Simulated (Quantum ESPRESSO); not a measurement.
# Bands by layer and vacuum level of monolayer Bi2Se3, part 2 of 6

Wanted: the bands by layer, the work function or ionisation potential, and valence spectra of monolayer Bi2Se3.

Quantum ESPRESSO 7.5; DFT, PBEsol, plane waves, norm-conserving PseudoDojo pseudopotentials, scalar-relativistic (the session's first sound run).

So far. Step 2 (The crystal that the slab is cut from: self-consistent …): After 5 cycles the residual stands at 0.0024.

## 3. Relaxing the atoms

System of this step: Bi2Se3. The cell holds 5 atoms: 3 Se and 2 Bi. Its edges and angles: a = 4.143 Å, b = 4.143 Å, c = 21.966 Å, α = 90.0°, β = 90.0°, γ = 120.0°. It derives from Bi2Se3. How the cell was made: sheets cut from a layered crystal; 1 sheet. Regions: L1, 1 atom (1 Se); L2, 1 atom (1 Bi); L3, 1 atom (1 Se); rest, 2 atoms (1 Bi and 1 Se). Vacuum lies along c.

Levels and vacuum steps follow bond lengths, so the atoms are relaxed first. A dispersion term is on.

relax.in reads:

```
&control
  calculation = 'relax'
  prefix = 'pes'
  outdir = './tmp'
  pseudo_dir = './pp'
  tprnfor = .true.
  nstep = 45
  forc_conv_thr = 0.00117
/
&system
  ibrav = 0
  nat = 5
  ntyp = 2
  ecutwfc = 86.0
  ecutrho = 344.0
  occupations = 'smearing'
  nbnd = 47
  smearing = 'fd'
  degauss = 0.00147
  vdw_corr = 'dft-d3'
  dftd3_version = 4
/
&electrons
  conv_thr = 3e-08
  mixing_beta = 0.3
  electron_maxstep = 120
  mixing_mode = 'local-TF'
/
&ions
/
ATOMIC_SPECIES
Se 78.9710 Se.upf
Bi 208.9804 Bi.upf
CELL_PARAMETERS angstrom
 4.143000000 0.000000000 0.000000000
 -2.071500000 3.587943248 0.000000000
 0.000000000 0.000000000 21.966184267
ATOMIC_POSITIONS crystal
Se 0.333333333 0.666666667 0.658566098
Bi 0.000000000 0.000000000 0.587952256
Se 0.666666667 0.333333333 0.500000000
Bi 0.333333333 0.666666667 0.412047744
Se 0.000000000 0.000000000 0.341433902
K_POINTS automatic
6 6 1 0 0 0
```

Run with:

```bash
$ OMP_NUM_THREADS=1 mpirun -n 4 pw.x -nk 4 -in relax.in > relax.out
```

Output:

```text
[banner, memory and clock lines left out]
Program PWSCF v.7.5 starts

          URL

     Message from routine setup:
     using ibrav=0 with symmetry is DISCOURAGED, use correct ibrav instead

     G-vector sticks info

     bravais-lattice index     =            0
     lattice parameter (alat)  =       7.8291  a.u.
     unit-cell volume          =    2203.4932 (a.u.)^3
     number of atoms/cell      =            5
     number of atomic types    =            2
     number of electrons       =        78.00
     number of Kohn-Sham states=           47
     kinetic-energy cutoff     =      86.0000  Ry
     charge density cutoff     =     344.0000  Ry
     scf convergence threshold =      3.0E-08
     mixing beta               =       0.3000
     number of iterations used =            8  local-TF  mixing
     energy convergence thresh.=      1.0E-04
     force convergence thresh. =      1.2E-03
     Exchange-correlation= PBESOL
                           (   1   4  10   8   0   0   0)
     nstep                     =           45

     celldm(1)=   7.829135  celldm(2)=   0.000000  celldm(3)=   0.000000
     celldm(4)=   0.000000  celldm(5)=   0.000000  celldm(6)=   0.000000

     crystal axes: (cart. coord. in units of alat)
               a(1) = (   1.000000   0.000000   0.000000 )
               a(2) = (  -0.500000   0.866025   0.000000 )
               a(3) = (   0.000000   0.000000   5.302000 )

     reciprocal axes: (cart. coord. in units 2 pi/alat)
               b(1) = (  1.000000  0.577350 -0.000000 )
               b(2) = (  0.000000  1.154701  0.000000 )
               b(3) = (  0.000000 -0.000000  0.188608 )

     PseudoPot. # 1 for Se read from file:
     ./pp/Se.upf
     Pseudo is Norm-conserving + core correction, Zval = 16.0
     Generated using ONCVPSP code by D. R. Hamann
     Using radial grid of 1198 points,  6 beta functions with:
                l(1) =   0
                l(2) =   0
                l(3) =   1
                l(4) =   1
                l(5) =   2
                l(6) =   2

     PseudoPot. # 2 for Bi read from file:
     ./pp/Bi.upf
     Pseudo is Norm-conserving + core correction, Zval = 15.0
     Generated using ONCVPSP code by D. R. Hamann
     Using radial grid of 1472 points,  6 beta functions with:
                l(1) =   0
                l(2) =   0
                l(3) =   1
                l(4) =   1
                l(5) =   2
                l(6) =   2

     atomic species   valence    mass     pseudopotential
     Se               16.00    78.97100     Se( 1.00)
     Bi               15.00   208.98040     Bi( 1.00)

     12 Sym. Ops., with inversion, found ( 6 have fractional translation)

   Cartesian axes

     site n.     atom                  positions (alat units)
         1        Se     tau(   1) = (  -0.0000000   0.5773503   3.4917172  )
         2        Bi     tau(   2) = (   0.0000000   0.0000000   3.1173226  )
         3        Se     tau(   3) = (   0.5000000   0.2886751   2.6509998  )
         4        Bi     tau(   4) = (  -0.0000000   0.5773503   2.1846770  )
         5        Se     tau(   5) = (   0.0000000   0.0000000   1.8102824  )

     DFT-D3 Dispersion Correction (3-body terms):
       Reference C6 values for interpolation:

         atom   Coordination number   C6
         Se         0.000           427.35
         Se         0.990           427.57
         Se         1.981           421.05
         Bi         0.000          1235.06
         Bi         0.982          1188.09
         Bi         1.966          1132.10
         Bi         2.950          1067.76

       Values used:

         atom   Coordination number  R0_AB[au]  C6      C8
         Se         2.852            3.332    421.05  29958.37
         Bi         5.858            3.890   1067.76 147315.96
         Se         4.593            3.332    421.05  29958.36
         Bi         5.858            3.890   1067.76 147315.96
         Se         2.852            3.332    421.05  29958.37

         Molecular C6 ( Ry / a.u.^6 ) =     16090.76

     number of k points=     7  Fermi-Dirac smearing, width (Ry)=  0.0015
                       cart. coord. in units 2pi/alat
        k(    1) = (   0.0000000   0.0000000   0.0000000), wk =   0.0555556
        k(    2) = (   0.0000000   0.1924501   0.0000000), wk =   0.3333333
        k(    3) = (   0.0000000   0.3849002   0.0000000), wk =   0.3333333
        k(    4) = (   0.0000000  -0.5773503   0.0000000), wk =   0.1666667
        k(    5) = (   0.1666667   0.2886751   0.0000000), wk =   0.3333333
        k(    6) = (   0.1666667   0.4811252   0.0000000), wk =   0.6666667
        k(    7) = (   0.3333333   0.5773503   0.0000000), wk =   0.1111111

     Dense  grid:   237275 G-vectors     FFT dimensions: (  48,  48, 250)

     Initial potential from superposition of free atoms

     starting charge      77.9983, renormalised to      78.0000

     negative rho (up, down):  1.968E-05 0.000E+00
     Starting wfcs are   45 randomized atomic wfcs +    2 random wfcs

     per-process dynamical memory:   210.1 Mb

     Self-consistent Calculation

     iteration #  1     ecut=    86.00 Ry     beta= 0.30
     Davidson diagonalization with overlap
     ethr =  1.00E-02,  avg # of iterations =  5.4

     Threshold (ethr) on eigenvalues was too large:
     Diagonalizing with lowered threshold

     Davidson diagonalization with overlap
     ethr =  3.32E-04,  avg # of iterations =  3.7

     negative rho (up, down):  5.214E-05 0.000E+00

     total energy              =   -1054.62795189 Ry
     estimated scf accuracy    <       0.24711103 Ry

     iteration #  2     ecut=    86.00 Ry     beta= 0.30
     Davidson diagonalization with overlap
     ethr =  3.17E-04,  avg # of iterations =  1.0

     negative rho (up, down):  3.567E-04 0.000E+00

     total energy              =   -1054.57893041 Ry
     estimated scf accuracy    <       0.13363373 Ry

     iteration #  3     ecut=    86.00 Ry     beta= 0.30
     Davidson diagonalization with overlap
     ethr =  1.71E-04,  avg # of iterations =  3.0

     negative rho (up, down):  8.349E-04 0.000E+00

     total energy              =   -1054.59920718 Ry
     estimated scf accuracy    <       0.00324708 Ry

     iteration #  4     ecut=    86.00 Ry     beta= 0.30
     Davidson diagonalization with overlap
     ethr =  4.16E-06,  avg # of iterations = 10.4

     negative rho (up, down):  1.200E-03 0.000E+00

     total energy              =   -1054.59922340 Ry
     estimated scf accuracy    <       0.00118740 Ry

     iteration #  5     ecut=    86.00 Ry     beta= 0.30
[...]
the Fermi energy is     0.7316 ev

!    total energy              =   -1054.60039892 Ry
[...]
smearing contrib. (-TS)   =      -0.00000000 Ry
     internal energy E=F+TS    =   -1054.60039892 Ry

     The total energy is F=E-TS. E is the sum of the following terms:
     one-electron contribution =   -4129.91844326 Ry
     hartree contribution      =    2068.29065567 Ry
     xc contribution           =    -229.66458283 Ry
     ewald contribution        =    1236.79385112 Ry
     DFT-D3 Dispersion         =      -0.10187962 Ry

     convergence has been achieved in   9 iterations

     Forces acting on atoms (cartesian axes, Ry/au):

[...]
atom    3 type  1   force =     0.00000000    0.00000000    0.00000000
     atom    4 type  2   force =     0.00000000   -0.00000000   -0.00139130
     atom    5 type  1   force =     0.00000000   -0.00000000    0.00090203

     Total force =     0.002345     Total SCF correction =     0.000183
     Energy error            =      4.8E-05 Ry
     Gradient error          =      1.4E-03 Ry/Bohr

     number of scf cycles    =   9
     number of bfgs steps    =   8

     energy             old  =   -1054.6003509770 Ry
     energy             new  =   -1054.6003989238 Ry

     CASE: energy            _new < energy            _old

     new trust radius        =       0.0040687314 bohr
     new conv_thr            =       0.0000000003 Ry

ATOMIC_POSITIONS (crystal)
[...]
Se               0.6666666670        0.3333333330        0.5000000000
Bi               0.3333333330        0.6666666670        0.4145401968
Se               0.0000000000        0.0000000000        0.3442817679

     XML data file
     NEW-OLD atomic charge density approx. for the potential

     negative rho (up, down):  2.254E-07 0.000E+00

     per-process dynamical memory:   236.3 Mb

     Self-consistent Calculation

[...]
Threshold (ethr) on eigenvalues was too large:
     Diagonalizing with lowered threshold

[...]
negative rho (up, down):  3.715E-08 0.000E+00

     total energy              =   -1054.60040823 Ry
[...]
iteration #  2     ecut=    86.00 Ry     beta= 0.30
     Davidson diagonalization with overlap
     ethr =  1.21E-08,  avg # of iterations =  1.0

     total energy              =   -1054.60040715 Ry
     estimated scf accuracy    <       0.00000496 Ry

     iteration #  3     ecut=    86.00 Ry     beta= 0.30
     Davidson diagonalization with overlap
     ethr =  6.35E-09,  avg # of iterations =  1.7

     total energy              =   -1054.60040757 Ry
     estimated scf accuracy    <       0.00000020 Ry

     iteration #  4     ecut=    86.00 Ry     beta= 0.30
     Davidson diagonalization with overlap
     ethr =  2.61E-10,  avg # of iterations =  2.3

     total energy              =   -1054.60040758 Ry
     estimated scf accuracy    <       0.00000005 Ry

     iteration #  5     ecut=    86.00 Ry     beta= 0.30
     Davidson diagonalization with overlap
     ethr =  5.96E-11,  avg # of iterations =  2.4

     total energy              =   -1054.60040758 Ry
     estimated scf accuracy    <       0.00000001 Ry

     iteration #  6     ecut=    86.00 Ry     beta= 0.30
     Davidson diagonalization with overlap
     ethr =  1.92E-11,  avg # of iterations =  2.0

     total energy              =   -1054.60040759 Ry
     estimated scf accuracy    <          5.3E-09 Ry

     iteration #  7     ecut=    86.00 Ry     beta= 0.30
     Davidson diagonalization with overlap
     ethr =  6.74E-12,  avg # of iterations =  1.3

     total energy              =   -1054.60040759 Ry
     estimated scf accuracy    <          2.5E-09 Ry

     iteration #  8     ecut=    86.00 Ry     beta= 0.30
     Davidson diagonalization with overlap
     ethr =  3.22E-12,  avg # of iterations =  2.0

     total energy              =   -1054.60040759 Ry
     estimated scf accuracy    <          4.8E-10 Ry

     iteration #  9     ecut=    86.00 Ry     beta= 0.30
     Davidson diagonalization with overlap
     ethr =  6.17E-13,  avg # of iterations =  2.1

     End of self-consistent calculation

          k = 0.0000 0.0000 0.0000 ( 29793 PWs)   bands (ev):

[...]
2.4495   2.4495   2.9670   3.5722   3.5722   5.9444   6.0787

          k = 0.0000 0.1925 0.0000 ( 29740 PWs)   bands (ev):

[...]
2.8283   2.8465   3.1580   3.9605   4.2698   6.0712   6.2910

          k = 0.0000 0.3849 0.0000 ( 29720 PWs)   bands (ev):

[...]
3.2069   3.4529   3.9042   4.6587   5.1030   5.3172   7.0317

          k = 0.0000-0.5774 0.0000 ( 29636 PWs)   bands (ev):

[...]
3.2481   3.4041   4.0281   4.8111   4.9426   5.7203   7.3097

          k = 0.1667 0.2887 0.0000 ( 29713 PWs)   bands (ev):

[...]
2.8676   3.3691   3.6825   4.7569   4.8183   6.1850   6.2907

          k = 0.1667 0.4811 0.0000 ( 29656 PWs)   bands (ev):

[...]
-22.0665 -22.0499 -22.0449 -22.0431 -22.0402 -22.0315 -22.0282 -22.0253
   -22.0222 -11.9711 -11.5970 -11.3690  -9.7394  -9.4588  -4.1224  -3.3251
    -2.8433  -2.6132  -2.0005  -1.5299  -0.6266  -0.2780   0.1862   2.7809
     2.9444   3.5607   4.4034   4.9224   5.5016   5.6636   7.4538

          k = 0.3333 0.5774 0.0000 ( 29556 PWs)   bands (ev):

   -46.4543 -46.4450 -46.4450 -46.4099 -46.4099 -46.3898 -46.3898 -46.3898
   -46.3898 -46.3661 -46.3661 -46.3661 -46.3661 -46.3568 -46.3568 -22.0625
   -22.0625 -22.0599 -22.0471 -22.0350 -22.0350 -22.0343 -22.0323 -22.0264
   -22.0264 -11.5276 -11.3040 -11.3040  -9.9806  -9.9806  -4.0319  -3.5078
    -3.5078  -2.8907  -1.8759  -1.8759  -0.9070   0.0501   0.0501   2.8433
     3.5651   3.5651   4.9575   5.2581   5.2581   7.5730   7.5730

     the Fermi energy is     0.7304 ev

!    total energy              =   -1054.60040759 Ry
     estimated scf accuracy    <          1.3E-10 Ry
     smearing contrib. (-TS)   =      -0.00000000 Ry
     internal energy E=F+TS    =   -1054.60040759 Ry

     The total energy is F=E-TS. E is the sum of the following terms:
     one-electron contribution =   -4130.28998328 Ry
     hartree contribution      =    2068.48125137 Ry
     xc contribution           =    -229.66620688 Ry
     ewald contribution        =    1236.97640387 Ry
     DFT-D3 Dispersion         =      -0.10187267 Ry

     convergence has been achieved in   9 iterations

     Forces acting on atoms (cartesian axes, Ry/au):

     atom    1 type  1   force =     0.00000000   -0.00000000    0.00000806
     atom    2 type  2   force =     0.00000000   -0.00000000    0.00014840
     atom    3 type  1   force =     0.00000000    0.00000000    0.00000000
     atom    4 type  2   force =    -0.00000000   -0.00000000   -0.00014840
     atom    5 type  1   force =     0.00000000    0.00000000   -0.00000806

     Total force =     0.000210     Total SCF correction =     0.000083
     SCF correction compared to forces is large: reduce conv_thr to get better values
     Energy error            =      8.7E-06 Ry
     Gradient error          =      1.5E-04 Ry/Bohr

     bfgs converged in  10 scf cycles and   9 bfgs steps
     (criteria: energy <  1.0E-04 Ry, force <  1.2E-03 Ry/Bohr)

     End of BFGS Geometry Optimization

     Final energy             =   -1054.6004075870 Ry

     File ./tmp/pes.bfgs deleted, as requested
Begin final coordinates

ATOMIC_POSITIONS (crystal)
Se               0.3333333330        0.6666666670        0.6557182321
Bi               0.0000000000        0.0000000000        0.5854598032
Se               0.6666666670        0.3333333330        0.5000000000
Bi               0.3333333330        0.6666666670        0.4145401968
Se               0.0000000000        0.0000000000        0.3442817679
End final coordinates

     XML data file, charge density, pseudopotentials, collected wavefunctions

                                        0.00s GPU  (     720 calls)
```

Wall time 9.1 min (4 MPI ranks of Intel Xeon Platinum 8488C (Sapphire Rapids), shared host).

Step by step:

```
step  energy less that of the first step (eV)  largest force (eV/Å)
   1                                   0.0000                0.1813
   2                                  -0.0015                0.1525
   3                                  -0.0031                0.1231
   4                                  -0.0052                0.1106
   5                                  -0.0080                0.1189
   6                                  -0.0112                0.1187
   7                                  -0.0133                0.0961
   8                                  -0.0139                0.0793
   9                                  -0.0145                0.0358
  10                                  -0.0146                0.0038
```

The atoms that moved most (Å):

```
atom     dx     dy      dz  length
 Se1  0.000  0.000  -0.063   0.063
 Se5  0.000  0.000   0.063   0.063
 Bi4  0.000  0.000   0.055   0.055
 Bi2  0.000  0.000  -0.055   0.055
```

This step gave:

- free energy: -14348.5695 eV
- Fermi energy: 0.7304 eV
- gap on the k-mesh: 0.7869 eV

The relaxation ends 2.9 meV an atom lower, with a largest force of 0.0038 eV/Å.

(Continued in part 3 of 6.)

[Logs are printed without paths, hosts, clocks, repeated set-up lines and the standing remarks that a program may print on its own settings, such as how far it seeks lower states.]

[Hosts, paths, dates, database ids (printed as entryN), source tags and the programs' standing remarks are cut or masked in the printed files.]

[Maps of the electrostatic potential energy from the unnamed code leave out the sawtooth potential of an applied field or a dipole correction, so their vacuum need not be flat; work functions include it.]
